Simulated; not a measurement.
**What goes wrong in a band-gap calculation: AlN (F-43m)**

A sound PBE run on AlN (F-43m) is set beside faulty ones.

Calculated with an electronic-structure code; DFT, PBE, plane waves, PAW; PAW set soft_1.

**1. The starting structure**

Symmetry: F-43m, No. 216, cubic system. The conventional cell has a = 4.368 Å, b = 4.368 Å, c = 4.368 Å, α = 90.00°, β = 90.00°, γ = 90.00°. Nearest to Al lie 4 N at 1.89 Å. N has 4 Al at 1.89 Å nearest. Farther neighbours and most contacts between anions are not listed.

The cell and positions are those that the Materials Project relaxed with its own functionals (PBE, PBE+U or r2SCAN), kept fixed. This is not the form that AlN usually takes at ambient conditions.

**2. The sound run: PBE bands**

The cheap functional maps the bands first; the places of the edges decide which points the dearer methods must see.

input.yaml reads:

```yaml
crystal:
  lattice:
    - [0.0, 2.1839935596, 2.1839935596]
    - [2.1839935596, 0.0, 2.1839935596]
    - [2.1839935596, 2.1839935596, 0.0]
  atoms:
    - { symbol: Al, position: [0.0, 0.0, 0.0] }
    - { symbol: "N", position: [0.75, 0.75, 0.75] }
kpoints:
  mp_grid: { grid: [10, 10, 10] }
  band_path:
    path:
      - [[0.0, 0.0, 0.0], [-0.5, -0.5, 0.0], [-0.375, -0.375, 0.25]]
      - [[-0.375, 0.0, 0.375], [0.0, 0.0, 0.0], [0.0, 0.0, 0.5], [-0.5, -0.25, 0.25], [-0.5, -0.5, 0.0]]
    npoints: 10
hamiltonian:
  xc: pbe
  pseudopotentials: { kind: paw, paw: { folder: soft_1 } }
scf:
  occupations: { method: fermi_dirac, width: 0.02 }
  n_extra_bands: 4
output:
  eigenvalues: true
  write_density: true
  write_potential: true
  elf: true
  volumetric_format: npy
```

On the command line:

```sh
$ dft run input.yaml --threads 3 --pin off --max-ram 92160MiB --backend cuda --events-out ev --progress --plain --runs-dir out --devices 1 --max-vram 13GiB
```

Numbers of over 12 decimals in the logs are rounded to 6 here.

The log of the run:

```text
scf.n_extra_bands = 4 over 4 filled bands (N_el = 8.0): the run solves 8 bands
GPUs: using 1 of 1 available (devices: 1).
Engine: dft, x86_64-unknown-linux-gnu
Pseudopotentials: kind: paw
Pseudopotential: Al, paw, valence charge 3, recommended cutoff 420 eV (normal), soft_1/Al.paw
Pseudopotential: N, paw, valence charge 5, recommended cutoff 420 eV (normal), soft_1/N.paw
Functional definition: PBE
  parameter kappa = 0.804
  parameter beta = 0.066725
  exchange = pbe_x(kappa = kappa, mu = beta*pi^2/3)
  correlation = pbe_c(beta = beta)
device memory: the entry about to start is reckoned to put 1.0 GiB on a device that reports 64.6 GiB free (of which the cap on the GPU budget leaves the run 13.0 GiB)
GPU FFT provider: cuFFT
GPU libraries: cuBLAS 13.8.2, cuFFT 12.4.0, cuSOLVER 12.3.4
Crystal: 2 atoms, lattice volume = 20.835 Å³
Basis set: ecut = 420 eV, 411 PW (Γ)
Bands: 8, of which v1, the nominal top of the filled ones, is band 4 counted from 1 (3 counted from 0)
Symmetry: 24 space group operations
Space group: F-43m (ITA 216), of the structure as read, at distance tolerance 2.8e-5 Å
k-points: 47 of 1000 (time reversal used)
Non-local potential: Al, projectors of the file, l = 0: 2, l = 1: 2, l = 2: 1
Non-local potential: N, projectors of the file, l = 0: 2, l = 1: 2, l = 2: 1
PAW form: soft (Blöchl's): semilocal exchange-correlation on the pseudo side does not see the compensation charge
PAW one-centre angular grid: Al, 110 points (default); XC on 64 Gauss nodes
PAW one-centre angular grid: N, 110 points (default); XC on 64 Gauss nodes
Initial density: superposition of atomic densities (chi_scale 0.1, normalization cell, long waves kept (reshape's long-wave potential 0.00 eV rms))
Initial wavefunctions: pseudopotential atomic-orbital guess
GPU buffer pool allocated for 13824 grid points (all kernels)
GPU transforms: local potential and band sums: pruned to the plane-wave sphere, on 24×24×24
Functional: x = pbe(κ = 0.804, μ = 0.219515), c = pbe(β = 0.066725)
SCF iter   1: F=—  HF=-925.659174 eV  |F-HF|=—  |Δ(HF+E_count)|=         —  Δρ=1.39e-1  dr2=4.93e0  ethr=3.10e-3  ⟨swp⟩=4.2  Hψ=2740  notcnv=0
preconditioner: auto → none  [insulator: Δε(μ)=5.460 eV  Ē_g=16.565 eV  σ=0.020 eV  W_gap=1.00  n_scr=0 (ndim 8)  ℏωp=23.0 eV  f_vac=0.000  D(μ)=0.00/eV (n_scr^D=0)  ε∞_Penn≈2.9]
SCF iter   2: F=—  HF=-924.427898 eV  |F-HF|=—  |Δ(HF+E_count)|=    1.23e0  Δρ=7.75e-2  dr2=7.48e-1  ethr=3.10e-3  ⟨swp⟩=3.0  Hψ=1255  notcnv=0
SCF iter   3: F=—  HF=-924.216383 eV  |F-HF|=—  |Δ(HF+E_count)|=   2.12e-1  Δρ=2.34e-2  dr2=5.70e-2  ethr=3.10e-3  ⟨swp⟩=2.8  Hψ=1108  notcnv=0
SCF iter   4: F=—  HF=-924.209563 eV  |F-HF|=—  |Δ(HF+E_count)|=   6.82e-3  Δρ=1.46e-3  dr2=2.19e-4  ethr=7.12e-4  ⟨swp⟩=2.0  Hψ=564  notcnv=0
SCF iter   5: F=—  HF=-924.209495 eV  |F-HF|=—  |Δ(HF+E_count)|=   6.77e-5  Δρ=4.32e-4  dr2=1.04e-5  ethr=2.73e-6  ⟨swp⟩=2.7  Hψ=557  notcnv=0
SCF iter   6: F=—  HF=-924.209504 eV  |F-HF|=—  |Δ(HF+E_count)|=   9.29e-6  Δρ=3.53e-5  dr2=1.54e-7  ethr=1.30e-7  ⟨swp⟩=2.1  Hψ=545  notcnv=0
SCF iter   7: F=-924.209504 eV  HF=-924.209504 eV  |F-HF|=3.71e-9  |Δ(HF+E_count)|=   5.60e-8  Δρ=4.81e-6  dr2=2.90e-9  ethr=1.25e-9  ⟨swp⟩=3.0  Hψ=1750  notcnv=0
SCF 1 converged in 7 iterations: F = -924.209504 eV  dr2 = 2.90e-9
[...]
device memory: the entry about to start is reckoned to put 0.6 GiB on a device that reports 60.7 GiB free (of which the cap on the GPU budget leaves the run 13.0 GiB)
NSCF: frozen V_eff on 62 k-points, pencils in batches of 32, up to order 40
SCF converged after 7 iterations
Free energy (F): -924.209504 eV
Harris-Foulkes:  -924.209504 eV  (|F-HF|=3.71e-9)
Internal energy: -924.209504 eV  (E = F + TS)
E sigma→0 (E₀):  -924.209504 eV
Fermi energy:    8.636854 eV
--- Per-component energies (eV) ---
  E_band       = 15.339380
  E_kinetic    = 156.726141
  E_local      = -209.121939  (includes V_loc(G=0)·N_el)
  E_nonlocal   = 44.662111
  E_hartree    = 77.106294
  E_xc         = -99.068382
  E_vxc        = -107.004737  (∫ρ·V_xc dr)
  E_paw        = -597.911010  (= ΣΔE_a)
  E_vpaw       = -24.135789  (= ΣTr[D̂ρ^β])
  E_aug_tail   = 0.000836  (compensation charges beyond the density's cutoff)
  E_ewald      = -296.603555
  E_smearing   = -0.000000  (= −TS)
  E_closure    = -0.000000  (closes the sum)
  Σ components = -924.209504   (vs F -924.209504, Δ=0.00e0)
--- Band table (eV; the first three rows and the last of 47) ---
  k-point 0: bands = ["-7.9999", "6.9632", "6.9632", "6.9632", "11.1500", "19.5427", "19.5427", "19.5427"]
  k-point 1: bands = ["-7.8539", "6.1528", "6.9120", "6.9120", "11.8127", "19.1535", "19.6749", "19.6749"]
  k-point 2: bands = ["-7.4385", "4.5514", "6.7843", "6.7843", "12.9410", "18.3493", "19.5948", "19.5948"]
  k-point 46: bands = ["-5.2754", "2.8984", "3.8775", "4.3526", "12.6828", "17.8235", "19.3439", "19.6022"]
```

The job ended after 9.1 s (1 × NVIDIA H100 80GB HBM3 (shared by 6 runs) with 3 threads of AMD EPYC 7R13 (Zen 3), shared host; peak memory 0.85 GiB; 4.9 s of CPU time).

Numbers from this step:

```yaml
filled_bands: 4
gap: 3.325 eV
valence_top_at: Γ
conduction_bottom_at: X
least_direct_gap: 4.187 eV
```

The gap is indirect, with the least direct gap 0.86 eV higher.

**3. Faulty input 1**

input.yaml, the sections that differ from step 2:

```yaml
kpoints:
  mp_grid: { grid: [10, 10, 10] }
  band_path:
    path:
      - [0.0, 0.0, 0.0]
      - [-0.5, -0.5, 0.0]
      - [-0.375, -0.375, 0.25]
      - [-0.375, 0.0, 0.375]
      - [0.0, 0.0, 0.5]
      - [-0.5, -0.25, 0.25]
    npoints: 1
scf:
  occupations: { method: fermi_dirac, width: 1.5 }
  n_extra_bands: 12
output:
  eigenvalues: true
# crystal, hamiltonian: as in step 2
```

The log of the run:

```text
[...]
GPUs: using 1 of 1 available (devices: 1).
[...]
GPU FFT provider: cuFFT
GPU libraries: cuBLAS 13.8.2, cuFFT 12.4.0, cuSOLVER 12.3.4
Crystal: 2 atoms, lattice volume = 20.835 Å³
Basis set: ecut = 420 eV, 411 PW (Γ)
Bands: 16, of which v1, the nominal top of the filled ones, is band 4 counted from 1 (3 counted from 0)
[... 1 set-up line left out ...]
[...]
k-points: 47 of 1000 (time reversal used)
[...]
GPU buffer pool allocated for 13824 grid points (all kernels)
[...]
SCF iter   1: F=—  HF=-926.171513 eV  |F-HF|=—  |Δ(HF+E_count)|=         —  Δρ=1.28e-1  dr2=4.12e0  ethr=3.10e-3  ⟨swp⟩=4.5  Hψ=3699  notcnv=0
[...]
SCF iter   6: F=-924.989111 eV  HF=-924.989111 eV  |F-HF|=1.02e-9  |Δ(HF+E_count)|=   6.22e-8  Δρ=2.96e-6  dr2=1.58e-9  ethr=1.06e-9  ⟨swp⟩=3.1  Hψ=3697  notcnv=0
SCF 1 converged in 6 iterations: F = -924.989111 eV  dr2 = 1.58e-9
[...]
NSCF: frozen V_eff on 6 k-points
SCF converged after 6 iterations
Free energy (F): -924.989111 eV
[...]
Internal energy: -922.386820 eV  (E = F + TS)
E sigma→0 (E₀):  -923.687966 eV
Entropy (-TS):   -2.602291 eV (-1301.145 meV/atom)
Fermi energy:    9.730452 eV
[...]
--- Band table (eV; the first three rows and the last of 47) ---
  k-point 0: bands = [-8.2185, 6.6861, 6.6861, 6.6861, 10.9711, 19.4890, 19.4890, 19.4890, ... 8 higher]
  k-point 1: bands = [-8.0749, 5.9000, 6.6363, 6.6363, 11.6189, 19.0865, 19.6191, 19.6191, ... 8 higher]
  k-point 2: bands = [-7.6669, 4.3326, 6.5119, 6.5119, 12.7453, 18.2467, 19.5400, 19.5400, ... 8 higher]
  k-point 46: bands = [-5.5612, 2.7189, 3.6807, 4.1635, 12.5449, 17.6911, 19.2648, 19.4093, ... 8 higher]
```

Run time: 7.6 s. Hardware: 1 × NVIDIA H100 80GB HBM3 (shared by 6 runs) with 3 threads; peak memory 0.85 GiB; 3.2 s of CPU time.

It printed:

```
Fermi energy     : 9.730 eV
gap              : 3.534 eV
least direct gap : 4.285 eV
```

Question: What is the fault?

The run ended normally, though the input holds a fault or crude settings.

The fault: smearing of electronvolts. Such a width moves electrons across the gap and changes the density. The gap by band count reads 3.53 eV against 3.32 eV.

**4. Faulty input 2**

Changes to input.yaml since step 3:

```diff
@@ -23,5 +23,7 @@
 scf:
-  occupations: { method: fermi_dirac, width: 1.5 }
-  n_extra_bands: 12
+  occupations: { method: fermi_dirac, width: 0.05 }
+  n_extra_bands: 4
+  max_iter: 60
 output:
   eigenvalues: true
+total_charge: 2
```

The log of the run:

```text
[...]
GPUs: using 1 of 1 available (devices: 1).
[...]
GPU FFT provider: cuFFT
GPU libraries: cuBLAS 13.8.2, cuFFT 12.4.0, cuSOLVER 12.3.4
Crystal: 2 atoms, lattice volume = 20.835 Å³
Basis set: ecut = 420 eV, 411 PW (Γ)
Bands: 7, of which v1, the nominal top of the filled ones, is band 3 counted from 1 (2 counted from 0)
[... 1 set-up line left out ...]
[...]
k-points: 47 of 1000 (time reversal used)
[...]
GPU buffer pool allocated for 13824 grid points (all kernels)
[...]
SCF iter   1: F=—  HF=-940.597643 eV  |F-HF|=—  |Δ(HF+E_count)|=         —  Δρ=2.71e-1  dr2=1.52e1  ethr=3.10e-3  ⟨swp⟩=4.0  Hψ=2618  notcnv=0
[...]
SCF iter   7: F=-935.012388 eV  HF=-935.012388 eV  |F-HF|=5.45e-10  |Δ(HF+E_count)|=   2.03e-8  Δρ=2.37e-6  dr2=8.09e-10  ethr=8.14e-10  ⟨swp⟩=1.0  Hψ=937  notcnv=0
SCF 1 converged in 7 iterations: F = -935.012388 eV  dr2 = 8.09e-10
[...]
SCF converged after 7 iterations
Free energy (F): -935.012388 eV
[...]
Internal energy: -934.991614 eV  (E = F + TS)
E sigma→0 (E₀):  -935.002001 eV
Entropy (-TS):   -0.020774 eV (-10.387 meV/atom)
Fermi energy:    3.983393 eV
[...]
--- Band table (eV; the first three rows and the last of 47) ---
[...]
```

It took 8.1 s on 1 × NVIDIA H100 80GB HBM3 (shared by 6 runs) with 3 threads; peak memory 0.85 GiB.

It printed:

```
Fermi energy     : 3.983 eV
gap              : -1.513 eV
least direct gap : 0 eV
```

**Question.** What is the fault?

The run ended normally, though the input holds a fault or crude settings.

The fault: a charged cell. The added or removed charge fills or empties states, and the cell is no longer the neutral crystal; it is another system. The gap by band count reads -1.51 eV (the bands overlap) against 3.32 eV.

**5. Faulty input 3**

Changes to input.yaml since step 4:

```diff
@@ -23,7 +23,6 @@
 scf:
-  occupations: { method: fermi_dirac, width: 0.05 }
+  occupations: { method: fixed }
   n_extra_bands: 4
-  max_iter: 60
+  max_iter: 2
 output:
   eigenvalues: true
-total_charge: 2
```

The log of the run:

```text
scf.n_extra_bands = 4 over 4 filled bands (N_el = 8.0): the run solves 8 bands
GPUs: using 1 of 1 available (devices: 1).
[... 9 set-up lines left out ...]
device memory: the entry about to start is reckoned to put 1.0 GiB on a device that reports 58.6 GiB free (of which the cap on the GPU budget leaves the run 13.0 GiB)
GPU FFT provider: cuFFT
GPU libraries: cuBLAS 13.8.2, cuFFT 12.4.0, cuSOLVER 12.3.4
Crystal: 2 atoms, lattice volume = 20.835 Å³
Basis set: ecut = 420 eV, 411 PW (Γ)
Bands: 8, of which v1, the nominal top of the filled ones, is band 4 counted from 1 (3 counted from 0)
[... 2 set-up lines left out ...]
k-points: 47 of 1000 (time reversal used)
[... 7 set-up lines left out ...]
GPU buffer pool allocated for 13824 grid points (all kernels)
GPU transforms: local potential and band sums: pruned to the plane-wave sphere, on 24×24×24
[... 1 set-up line left out ...]
SCF iter   1: F=—  HF=-925.659286 eV  |F-HF|=—  |Δ(HF+E_count)|=         —  Δρ=1.39e-1  dr2=4.93e0  ethr=3.10e-3  ⟨swp⟩=3.8  Hψ=4655  notcnv=0
preconditioner: auto → none  [insulator: Δε(μ)=5.460 eV  Ē_g=16.565 eV  n_scr=0 (ndim 8)  ℏωp=23.0 eV  f_vac=0.000  ε∞_Penn≈2.9]
SCF iter   2: F=—  HF=-924.426676 eV  |F-HF|=—  |Δ(HF+E_count)|=    1.23e0  Δρ=7.74e-2  dr2=7.45e-1  ethr=3.10e-3  ⟨swp⟩=4.6  Hψ=3867  notcnv=0
Error: did not converge after 2 iterations: dr2 = 7.45e-1 (threshold 1.00e-7), under the density mixer `msr1`, which `scf.mixing.algorithm: auto` chose by the deck's other keys (type `scf.mixing.algorithm: msr1` to keep it); at k-index 0, counted from 0 in this SCF's own list of k-points, the highest band that the last eigensolve's fill by count filled, 7.566216 eV, and the lowest that it left empty, 11.341713 eV, la [...]
```

Elapsed: 2 s, on 1 × NVIDIA H100 80GB HBM3 (shared by 6 runs) with 3 threads; peak memory 0.82 GiB.

What is the fault?

The run stopped without converging, so none of its numbers is a property of the system.

The program's message: “Error: did not converge after 2 iterations: dr2 = 7.45e-1 (threshold 1.00e-7), under the density mixer `msr1`, which `scf.mixing.algorithm: auto` chose by the deck's other keys (type `scf.mixing.algor …”

The fault: too few SCF iterations. The loop ends before the density is self-consistent.

**6. Faulty input 4**

input.yaml, the sections that differ from step 5:

```yaml
kpoints:
  mp_grid: { grid: [10, 10, 10] }
scf:
  occupations: { method: fixed }
  n_extra_bands: 4
basis:
  ENCUT: 500
# crystal, hamiltonian, output: as in step 5
```

The log of the run:

```text
Error: YAML parse error: error: line 20 column 3: unknown field `ENCUT`, expected one of ecutwfc, ecutrho_ratio, smooth_cutoff_half_width, xc_grid, low_memory, fft_grid_basis, precision, gaussian, splines
  --> <input>:20:3
   |
18 |   eigenvalues: true
19 | basis:
20 |   ENCUT: 500
   |   ^ unknown field `ENCUT`, expected one of ecutwfc, ecutrho_ratio, smooth_cutoff_half_width, xc_grid, low_memory, fft_grid_basis, precision, gaussian, splines
21 | checkpoint: { write: ck, compress: false, write_wavefunctions: fals…
   |
```

It took 0.04 s on 3 threads; peak memory 0.029 GiB.

What is the fault?

The run ended with an error.

The program's message: “Error: YAML parse error: error: line 20 column 3: unknown field `ENCUT`, expected one of ecutwfc, ecutrho_ratio, smooth_cutoff_half_width, xc_grid, low_memory, fft_grid_basis, precision, gaussian, spl …”

The fault: a key or word of another program. The word belongs to another program; here the wavefunction cutoff is basis.ecutwfc, the mesh kpoints.mp_grid and the screened hybrid hse06.

**7. Summary of results**

```yaml
sound_run: gap 3.32 eV
smearing_of_electronvolts: converged, gap 3.53 eV
a_charged_cell: converged, gap -1.51 eV
too_few_scf_iterations: not converged
a_key_or_word_of_another_program: refused
```

In words: 2 of the 4 faulty inputs ran to the end and printed a gap: a normal exit is no proof of a sound input, and warnings, forces and pressure in the log are worth a look.

[Paths, hosts, dates, memory and timing lines, banners, echoed tables and standing remarks are left out of the program output.]

[Logs are printed without paths, hosts, clocks, repeated set-up lines and the standing remarks that a program may print on its own settings, such as how far it seeks lower states.]

[Runs of the session that timed out or met a known fault of the program may be left out.]

[Cells called generated may have been cut or substituted from an entry of the Crystallography Open Database or the Materials Project.]

[Hosts, paths, dates, database ids (printed as entryN), source tags and the programs' standing remarks are cut or masked in the printed files.]
